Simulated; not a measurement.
**V_Li (+3) in a 60-atom cell of Li6MgBr8 (Fm-3m)**

Wanted: the geometry of V_Li at charge +3 in Li6MgBr8 (Fm-3m), and the states that it brings. We take a cell of 60 host atoms with 1 Li taken out and 1 V put in.

Method: plane-wave PAW DFT, PBEsol and LDA; relaxation and single points of a defect supercell at fixed charge in a uniform background.

Report form: the programs' logs are mostly left out.

In doubt: warnings of the run leave room for a lower electronic state (step 2), so energies may not be the lowest and differences between runs may mislead.

**1. Starting point**

The cell holds 60 atoms: 23 Li, 1 V, 4 Mg and 32 Br. Its edges and angles: a = 10.847 Å, b = 10.847 Å, c = 10.847 Å, α = 90.0°, β = 90.0°, γ = 90.0°. It derives from Li6MgBr8 (space group Fm-3m). Nearest the centre at fractional (0.250, 0.500, 0.750): V2 at 0.00 Å, Br30 at 2.71 Å, Br33 at 2.71 Å, Br54 at 2.71 Å, Br52 at 2.71 Å, Br46 at 2.71 Å, Br42 at 2.71 Å, Li22 at 3.84 Å. The cell carries charge +3.

The host's dielectric constants go in as inputs: 3.52 for the electrons alone, 11.03 with the ions, computed on the host (DFPT, PBEsol).

The cell's shortest repeat is 10.8 Å.

The total moment is held at 1 μB.

**2. Relaxing the atoms, PBEsol**

Each atom starts 0.05 Å or so off its site in a random direction: a symmetric start keeps its symmetry, and would miss off-centre moves and Jahn–Teller distortions. Forces are taken at the zone centre alone. The cell holds 3 electrons fewer than the neutral one, with a uniform background that keeps it neutral on the whole. The electron count is odd, so at least one spin is unpaired; this run locks the moment at 1 μB.

A first try with fixed occupations did not converge (100 cycles in all, 34 s). This run has a Fermi–Dirac width of 0.01 eV.

File qp3_M1.relax_smeared/input.yaml:

```yaml
crystal:
  lattice:
    - [10.84714588, 0.0, 0.0]
    - [0.0, 10.84714588, 0.0]
    - [0.0, 0.0, 10.84714588]
  atoms:
    - { symbol: Li, position: [0.25, 0.0, 0.25] }
    - { symbol: V, position: [0.25, 0.5, 0.75], spin: 1.0 }
    - { symbol: Li, position: [0.75, 0.0, 0.75] }
    - { symbol: Li, position: [0.75, 0.5, 0.25] }
    - { symbol: Li, position: [0.0, 0.25, 0.25] }
    - { symbol: Li, position: [0.0, 0.75, 0.75] }
    - { symbol: Li, position: [0.5, 0.25, 0.75] }
    - { symbol: Li, position: [0.5, 0.75, 0.25] }
    - { symbol: Li, position: [0.0, 0.25, 0.75] }
    - { symbol: Li, position: [0.0, 0.75, 0.25] }
    - { symbol: Li, position: [0.5, 0.25, 0.25] }
    - { symbol: Li, position: [0.5, 0.75, 0.75] }
    - { symbol: Li, position: [0.25, 0.0, 0.75] }
    - { symbol: Li, position: [0.25, 0.5, 0.25] }
    - { symbol: Li, position: [0.75, 0.0, 0.25] }
    - { symbol: Li, position: [0.75, 0.5, 0.75] }
    - { symbol: Li, position: [0.25, 0.25, 0.0] }
    - { symbol: Li, position: [0.25, 0.75, 0.5] }
    - { symbol: Li, position: [0.75, 0.25, 0.5] }
    - { symbol: Li, position: [0.75, 0.75, 0.0] }
    - { symbol: Li, position: [0.25, 0.25, 0.5] }
    - { symbol: Li, position: [0.25, 0.75, 0.0] }
    - { symbol: Li, position: [0.75, 0.25, 0.0] }
    - { symbol: Li, position: [0.75, 0.75, 0.5] }
    - { symbol: Mg, position: [0.0, 0.0, 0.0] }
    - { symbol: Mg, position: [0.0, 0.5, 0.5] }
    - { symbol: Mg, position: [0.5, 0.0, 0.5] }
    - { symbol: Mg, position: [0.5, 0.5, 0.0] }
    - { symbol: Br, position: [0.25, 0.25, 0.25] }
    - { symbol: Br, position: [0.25, 0.75, 0.75] }
    - { symbol: Br, position: [0.75, 0.25, 0.75] }
    - { symbol: Br, position: [0.75, 0.75, 0.25] }
    - { symbol: Br, position: [0.25, 0.25, 0.75] }
    - { symbol: Br, position: [0.25, 0.75, 0.25] }
    - { symbol: Br, position: [0.75, 0.25, 0.25] }
    - { symbol: Br, position: [0.75, 0.75, 0.75] }
    - { symbol: Br, position: [0.0, 0.24494824, 0.0] }
    - { symbol: Br, position: [0.0, 0.74494824, 0.5] }
    - { symbol: Br, position: [0.5, 0.24494824, 0.5] }
    - { symbol: Br, position: [0.5, 0.74494824, 0.0] }
    - { symbol: Br, position: [0.25505176, 0.0, 0.5] }
    - { symbol: Br, position: [0.25505176, 0.5, 0.0] }
    - { symbol: Br, position: [0.75505176, 0.0, 0.0] }
    - { symbol: Br, position: [0.75505176, 0.5, 0.5] }
    - { symbol: Br, position: [0.24494824, 0.0, 0.0] }
    - { symbol: Br, position: [0.24494824, 0.5, 0.5] }
    - { symbol: Br, position: [0.74494824, 0.0, 0.5] }
    - { symbol: Br, position: [0.74494824, 0.5, 0.0] }
    - { symbol: Br, position: [0.0, 0.0, 0.75505176] }
    - { symbol: Br, position: [0.0, 0.5, 0.25505176] }
    - { symbol: Br, position: [0.5, 0.0, 0.25505176] }
    - { symbol: Br, position: [0.5, 0.5, 0.75505176] }
    - { symbol: Br, position: [0.0, 0.0, 0.24494824] }
    - { symbol: Br, position: [0.0, 0.5, 0.74494824] }
    - { symbol: Br, position: [0.5, 0.0, 0.74494824] }
    - { symbol: Br, position: [0.5, 0.5, 0.24494824] }
    - { symbol: Br, position: [0.0, 0.25505176, 0.5] }
    - { symbol: Br, position: [0.0, 0.75505176, 0.0] }
    - { symbol: Br, position: [0.5, 0.25505176, 0.0] }
    - { symbol: Br, position: [0.5, 0.75505176, 0.5] }
  host:
    repeats: [1, 1, 1]
    atoms:
      - { symbol: Li, position: [0.25, 0.0, 0.25] }
      - { symbol: Li, position: [0.25, 0.5, 0.75] }
      # ... 58 more atoms of the perfect host
total_charge: 3
basis:
  ecutwfc: 420
  xc_grid: 2
hamiltonian:
  xc: pbesol
kpoints:
  mp_grid: { grid: [1, 1, 1] }
magnetization:
  spin_polarized: true
  initial_magnetization: 1
  spin_locking: { lock_magnetization: hard }
scf:
  occupations: { method: fermi_dirac, width: 0.01 }
  max_iter: 100
output:
  forces: true
  charged_corrections:
    epsilon: 3.52
    static_epsilon: 11.03
    defect_position: [0.25, 0.5, 0.75]
relax:
  f_tol: 0.02
  max_steps: 80
  random_displacement: { amplitude: 0.05, seed: 1425 }
checkpoint:
  write: "../qp3_M1.relax_smeared.run"
  compress: false
  write_wavefunctions: true
  write_every: 100000
```

Command:

```
dft run input.yaml --threads 4 --pin off --max-ram 6594MiB --backend cpu --events-out ev --progress --plain --runs-dir out
```

The job ended after 97 s (4 threads of AMD EPYC 9R45, shared host; peak memory 2.2 GiB).

The steps of the relaxation:

| step | energy less that of the first step (eV) | largest force component (eV/Å) |
| --- | --- | --- |
| 1 | 0.0000 | 1.2143 |
| 2 | -1.2876 | 0.5323 |
| 3 | -1.7079 | 0.4075 |
| 4 | -1.8014 | 0.0560 |
| 5 | -1.8052 | 0.0221 |
| 6 | -1.8056 | 0.0032 |

The atoms that moved most (Å, from the sites as typed, ahead of the random displacement, the mean shift of all atoms taken out):

| atom | dx | dy | dz | length |
| --- | --- | --- | --- | --- |
| Br52 | -0.245 | 0.002 | -0.083 | 0.259 |
| Br54 | 0.245 | -0.001 | 0.083 | 0.259 |
| Br42 | -0.082 | 0.002 | -0.244 | 0.257 |
| Br46 | 0.082 | -0.002 | 0.244 | 0.257 |
| Br33 | 0.000 | 0.229 | 0.001 | 0.229 |
| Br30 | 0.000 | -0.229 | 0.000 | 0.229 |
| Li9 | -0.142 | -0.154 | -0.009 | 0.210 |
| Li7 | 0.141 | -0.155 | 0.011 | 0.210 |

The largest force component ends at 0.0032 eV/Å, within the tolerance of 0.02 eV/Å. The energy fell by 1.81 eV, counted from the randomly displaced start.

Neighbours of V2 at the end:

| atom | distance (Å) |
| --- | --- |
| Br54 | 2.467 |
| Br52 | 2.467 |
| Br42 | 2.468 |
| Br46 | 2.468 |
| Br33 | 2.483 |
| Br30 | 2.483 |
| Mg28 | 3.980 |
| Mg26 | 3.981 |

**3. Single point**

This run also reports how far each state near the gap is spread, and the spin density at the nuclei.

File qp3_M1.point/input.yaml:

```yaml
crystal:
  checkpoint: "../qp3_M1.relax_smeared.run"
  host: checkpoint
total_charge: 3
basis:
  ecutwfc: 420
  xc_grid: 2
hamiltonian:
  xc: pbesol
kpoints:
  mp_grid: { grid: [1, 1, 1] }
magnetization:
  spin_polarized: true
  initial_magnetization: 1
  spin_locking: { lock_magnetization: hard }
scf:
  occupations: { method: fermi_dirac, width: 0.01 }
  max_iter: 100
output:
  forces: true
  eigenvalues: true
  charged_corrections:
    epsilon: 3.52
    static_epsilon: 11.03
    defect_position: [0.25, 0.5, 0.75]
  eigenstates: { localisation: true }
  populations: true
  efg: {}
  band_densities: [{ bands: [v1, v1] }, { bands: [c1, c1] }]
  write_density: true
  write_potential: true
  volumetric_format: npy
checkpoint:
  read: "../qp3_M1.relax_smeared.run"
  write: "../qp3_M1.point.run"
  compress: false
  write_wavefunctions: false
  write_every: 100000
```

It took 9.1 s on 4 threads; peak memory 2 GiB.

From eigenstates.tsv, first k-point; energies on the run's zero. The participation number counts the atoms that a state is spread over, of 60; bands count from 0.

| spin | band | energy (eV) | occupation | participation | largest share on | share |
| --- | --- | --- | --- | --- | --- | --- |
| down | 165 | 2.432 | 1.00 | 10.6 | Br51 | 0.15 |
| down | 166 | 2.435 | 1.00 | 16.9 | Br32 | 0.10 |
| down | 167 | 2.444 | 1.00 | 16.9 | Br35 | 0.09 |
| down | 168 | 2.553 | 1.00 | 31.8 | Br35 | 0.05 |
| down | 169 | 2.562 | 1.00 | 31.2 | Br47 | 0.05 |
| down | 170 | 2.581 | 1.00 | 29.4 | Br51 | 0.05 |
| down | 171 | 3.713 | 0.00 | 1.7 | V2 | 0.77 |
| down | 172 | 3.735 | 0.00 | 1.7 | V2 | 0.77 |
| down | 173 | 4.542 | 0.00 | 1.5 | V2 | 0.80 |
| down | 174 | 5.235 | 0.00 | 2.3 | V2 | 0.64 |
| down | 175 | 5.360 | 0.00 | 2.3 | V2 | 0.65 |
| up | 166 | 2.437 | 1.00 | 16.8 | Br32 | 0.10 |
| up | 167 | 2.446 | 1.00 | 16.9 | Br35 | 0.09 |
| up | 168 | 2.558 | 1.00 | 31.9 | Br35 | 0.05 |
| up | 169 | 2.570 | 1.00 | 31.0 | Br47 | 0.05 |
| up | 170 | 2.584 | 1.00 | 29.4 | Br51 | 0.05 |
| up | 171 | 2.937 | 0.99 | 2.5 | V2 | 0.63 |
| up | 172 | 3.024 | 0.01 | 2.2 | V2 | 0.67 |
| up | 173 | 3.042 | 0.00 | 2.2 | V2 | 0.66 |
| up | 174 | 4.726 | 0.00 | 2.7 | V2 | 0.59 |
| up | 175 | 4.902 | 0.00 | 2.5 | V2 | 0.61 |
| up | 176 | 7.232 | 0.00 | 35.9 | Mg28 | 0.07 |

Under PBEsol at the zone centre alone, the highest filled state is spin up, spread over 2 of 60 atoms, and the lowest empty one, 0.09 eV above it, is spin up, spread over 2 of 60 atoms.

Valence electrons by atom (Löwdin), nearest atoms first, with the excess over far atoms of the same element, which can also hold differences between inequivalent host sites (the log counts sites from 0):

| atom | distance from the centre (Å) | electrons | excess |
| --- | --- | --- | --- |
| V2 | 0.01 | 12.152 | - |
| Br46 | 2.47 | 7.264 | -0.263 |
| Br54 | 2.47 | 7.263 | -0.265 |
| Br52 | 2.47 | 7.263 | -0.265 |
| Br42 | 2.47 | 7.264 | -0.264 |
| Br33 | 2.48 | 7.277 | -0.251 |
| Br30 | 2.49 | 7.277 | -0.251 |
| Mg26 | 3.98 | 8.573 | 0.007 |

The largest moments in the atoms' spheres: V2 1.09, Br54 -0.02, Br52 -0.02, Br42 -0.02, Br46 -0.02, Br37 -0.01 μB.

Contact couplings A = (2/3) μ0 ge μB gN μN ρs / (2S h), for each element's most abundant magnetic isotope:

| atom | isotope | distance from the centre (Å) | contact spin density (e/Å³) | A (MHz) |
| --- | --- | --- | --- | --- |
| V2 | 51V | 0.01 | -0.777 | -135.5 |
| Br38 | 79Br | 4.57 | 0.0317 | 5.3 |
| Br59 | 79Br | 4.56 | 0.0317 | 5.3 |
| Br40 | 79Br | 4.57 | 0.0301 | 5.0 |
| Br57 | 79Br | 4.56 | 0.0301 | 5.0 |
| Br52 | 79Br | 2.47 | 0.0212 | 3.5 |
| Br54 | 79Br | 2.47 | 0.0211 | 3.5 |
| Br46 | 79Br | 2.47 | 0.0204 | 3.4 |
| Br42 | 79Br | 2.47 | 0.0204 | 3.4 |
| Br33 | 79Br | 2.48 | -0.0119 | -2.0 |

Spin density in the ac plane at fractional y = 0.500, through the centre, with atoms of V and Li and Mg and Br within 0.45 Å of it.

Ten even steps from '0' (0.0 e/Å³) to '9' (1.1 e/Å³), each cell a mean:
```
000000000000000000000000000000
000000000000000000000000000000
000000000000000000000000000000
000000000000000000000000000000
000000022000000000000000000000
000000398100000000000000000000
000000374000000000000000000000
000000000000000000000000000000
000000000000000000000000000000
000000000000000000000000000000
000000000000000000000000000000
000000000000000000000000000000
000000000000000000000000000000
000000000000000000000000000000
000000000000000000000000000000
000000000000000000000000000000
000000000000000000000000000000
000000000000000000000000000000
000000000000000000000000000000
000000000000000000000000000000
000000000000000000000000000000
000000000000000000000000000000
000000000000000000000000000000
000000000000000000000000000000
```
Columns run along a (10.8 Å), rows up along c (10.8 Å). Atoms in or near the plane, at fractional coordinates: V at (0.25, 0.75), Li at (0.75, 0.25), Li at (0.25, 0.25), Li at (0.75, 0.75), Mg at (0.99, 0.49), Mg at (0.51, 0.01), Br at (0.25, 0.98), Br at (0.75, 0.51), Br at (0.25, 0.52), Br at (0.75, 0.99), Br at (0.01, 0.25), Br at (0.48, 0.75), Br at (0.02, 0.75), Br at (0.49, 0.25).

Electrostatic potential energy in the ac plane at fractional y = 0.500, through the centre, with atoms of V and Li and Mg and Br within 0.45 Å of it. With pseudopotentials it is smooth inside the atoms' cores, unlike the true potential.

Values in eV, 13 rows by 16 columns, each cell a mean:
```
  9   9   0 -52 -60  -8   3 -12 -27  -2   1 -42 -48  -3   9   9
  5   6   5  -4  -6   4   6   3   3   6   7   4   3   7   8   7
-51 -21  -1 -22 -24  -6  -7 -44 -30   3   5  -6 -10   3   5 -19
-63 -28  -4 -26 -27 -10 -14 -63 -47   2   5 -12 -18   2   5 -26
 -1   4   5  -3  -5   3   5  -1   2   8   7   5   4   6   7   3
 -9   3   2 -35 -49  -6   8   9   9   9   6 -22 -34  -2   3  -8
-50  -2   1 -44 -58  -9   8   9  10   9   3 -50 -65 -14  -2 -50
 -8   3   6   2   0   6   9   9   9   9   8  -2  -7   4   4  -8
-15   3   6   3   2   6   6  -5  -6   6   7   3   2   6   6  -6
-69 -18   4 -15 -23   2  -3 -60 -63  -5   5 -15 -22   2   2 -49
-26   0   6  -1  -4   5   3 -25 -28   2   6  -1  -3   5   6 -13
  8   9   8   5   4   6   6   1  -2   4   7   3   3   7   9   9
 10   9   3 -33 -41  -3   2 -29 -57  -9  -1 -46 -52  -4   9  10
```
Columns run along a (10.8 Å; values clipped at the 3rd and 97th percentile), rows up along c (10.8 Å). Atoms in or near the plane, at fractional coordinates: V at (0.25, 0.75), Li at (0.75, 0.25), Li at (0.25, 0.25), Li at (0.75, 0.75), Mg at (0.99, 0.49), Mg at (0.51, 0.01), Br at (0.25, 0.98), Br at (0.75, 0.51), Br at (0.25, 0.52), Br at (0.75, 0.99), Br at (0.01, 0.25), Br at (0.48, 0.75), Br at (0.02, 0.75), Br at (0.49, 0.25).

Valence density in the ac plane at fractional y = 0.500, through the centre, with atoms of V and Li and Mg and Br within 0.45 Å of it. It is the smooth field of the valence electrons, not physical close to the nuclei.

Ten steps, logarithmic in the rise over the least value, from '_' (0 e/Å³) to '@' (23 e/Å³), each cell a mean:
```
________..----..::--::..__..++##**....::----::----::________
________..::--------::..____......____..::------::..________
__________..::--::::..______....________....::::..__________
::::::........::::........::::::..______________________..::
------::..::==**++--....::--------..______..--::______..::--
::::----::--##%%%%++::::----::----::______==##**..____..----
--------::::**%%##++::::----::----::______--++++..____..::--
----::......::==--::....::------::..____________________..::
......____..::::::....__..........________......__________..
________..::------::..__________________..::::::::..________
--..____..----------::..______________..::--------::..__..--
%%++..__..----::::--::..______________..----::::----....++%%
%%++..__..::--------::________________..::--------::....++%%
==..______..::::::....__________________..::----::....__..==
....______________________________________........______....
--::....________________....::::....__________________....::
------..____..::::____..::--------::..____..::::______..----
..----::..__==##**::__..----::::----..____==##**..__..::----
------::..__--++++..__..::----------..____--++++..____::----
----::..________________::--------::..______..________..::--
....____________________....::::....______________________..
____________........________......______..::::::..__________
__________..------::..____..++##++......::--------..________
________..----------::..__::%%@@%%--..::----::----::..______
```
Columns run along a (10.8 Å), rows up along c (10.8 Å). Atoms in or near the plane, at fractional coordinates: V at (0.25, 0.75), Li at (0.75, 0.25), Li at (0.25, 0.25), Li at (0.75, 0.75), Mg at (0.99, 0.49), Mg at (0.51, 0.01), Br at (0.25, 0.98), Br at (0.75, 0.51), Br at (0.25, 0.52), Br at (0.75, 0.99), Br at (0.01, 0.25), Br at (0.48, 0.75), Br at (0.02, 0.75), Br at (0.49, 0.25).

**4. Single point, LDA**

LDA on the same structure is run to see how far the result rests on the functional, though not on the errors that semilocal functionals share. This run also reports how far each state near the gap is spread, and the spin density at the nuclei.

qp3_M1.lda/input.yaml, as its differences from qp3_M1.point/input.yaml of step 3:

```diff
@@ -8,3 +8,3 @@
 hamiltonian:
-  xc: pbesol
+  xc: lda
 kpoints:
@@ -28,9 +28,4 @@
   efg: {}
-  band_densities: [{ bands: [v1, v1] }, { bands: [c1, c1] }]
-  write_density: true
-  write_potential: true
-  volumetric_format: npy
 checkpoint:
-  read: "../qp3_M1.relax_smeared.run"
-  write: "../qp3_M1.point.run"
+  write: "../qp3_M1.lda.run"
   compress: false
```

The job ended after 15 s (4 threads; peak memory 2 GiB).

Under LDA at the zone centre alone the largest force component on this structure is 0.18 eV/Å, so it isn't at rest in these settings.

The largest moments in the atoms' spheres: V2 1.09, Br54 -0.02, Br52 -0.02, Br42 -0.02, Br46 -0.02, Br33 -0.01 μB.

Isotropic hyperfine couplings from the contact spin densities (Fermi contact term with core polarisation, no dipolar part), the largest:

| atom | isotope | distance from the centre (Å) | contact spin density (e/Å³) | A (MHz) |
| --- | --- | --- | --- | --- |
| V2 | 51V | 0.01 | -0.789 | -137.7 |
| Br38 | 79Br | 4.57 | 0.0207 | 3.5 |
| Br59 | 79Br | 4.56 | 0.0207 | 3.4 |
| Br40 | 79Br | 4.57 | 0.0202 | 3.4 |
| Br57 | 79Br | 4.56 | 0.0202 | 3.4 |

From the caveats of place-levels on the PBEsol run of this state at the zone centre alone, each cut to its opening words:

- charge +3 (1 μB): how wide its charge is, is not read beside other atoms or cores, and a band state would take no correction
- charge +3 (1 μB): its only k-point is the zone centre, where a defect's energies can be off by tenths of an eV or more
- charge +3 (1 μB): a band-filling correction moves a carrier to the host's band edge, which changes its energy by -0.199 eV
- charge +3 (1 μB): flagged: stability check not made

**5. Results**

```yaml
charge: +3
total_moment: 1.00 μB, locked in the input
energy_gained_in_the_first_finished_relaxation_of_this_state_as_set_up: 1.81 eV, from the randomly displaced start
largest_displacement_from_the_ideal_sites_pbesol: 0.26 Å
neighbours_of_v2_pbesol: Br 2.47, Br 2.47, Br 2.47, Br 2.47, Br 2.48, Br 2.48 Å
move_of_v2_off_its_site: 0.00 Å
highest_filled_state_at_the_first_k_point_pbesol_zone_centre_alone: spin up, spread over 2 of 60 atoms
lowest_empty_state_at_the_first_k_point_pbesol_zone_centre_alone: 0.09 eV above it, spin up, spread over 2 of 60 atoms
largest_moment_in_an_atom_s_sphere_pbesol_zone_centre_alone: 1.09 μB on V2
states_at_the_filling_edge_lda_zone_centre_alone: filled in part
largest_moment_in_an_atom_s_sphere_lda_zone_centre_alone: 1.09 μB on V2
```

What this shows: At charge +3 the cell relaxes by 1.81 eV from its start (a figure that depends in part on that start) in its first finished relaxation; after the last one (PBEsol) atoms stand up to 0.26 Å from the ideal sites; at the first k-point (PBEsol, zone centre alone) the highest filled state is spread over 2 of 60 atoms and the lowest empty one lies 0.09 eV above it. place-levels (PBEsol) holds charge +3 at 1 μB, and puts (+3/+2) at 0.00 eV (with band filling) above the valence top, with a gap of 4.67 eV. The energy fell by 1.806 eV from the randomly displaced start; against the sites as typed, Br52 ends farthest off, by 0.26 Å, once the mean shift is taken out. Under PBEsol at the zone centre alone, the place-levels run that reads this state adds a band-filling term of -0.20 eV, which it does where it finds carriers beyond a band edge of the host. Under LDA at the zone centre alone, some levels at the filling edge are filled in part, under a smearing of 0.01 eV. Under LDA at the zone centre alone, the place-levels run that reads this state adds a band-filling term of -0.09 eV, which it does where it finds carriers beyond a band edge of the host. Fixed occupations did not converge here, and a width of 0.01 eV did. Limits (PBEsol results): sampling at the zone centre alone can move energies of charged and open-shell states by tenths of an eV or more in cells of this size; PBEsol makes the gap too small and tends to spread out bound carriers.

[Logs are printed without paths, hosts, clocks, repeated set-up lines and the standing remarks that a program may print on its own settings, such as how far it seeks lower states.]

[Hosts, paths, dates, database ids (printed as entryN), source tags and the programs' standing remarks are cut or masked in the printed files.]

[A defect's name tells the site on which it was built; relaxed atoms can leave that site.]

[For some hosts the program warned that the k-mesh of the response run may be too coarse for force constants and the static dielectric constant; such warnings are not shown here.]
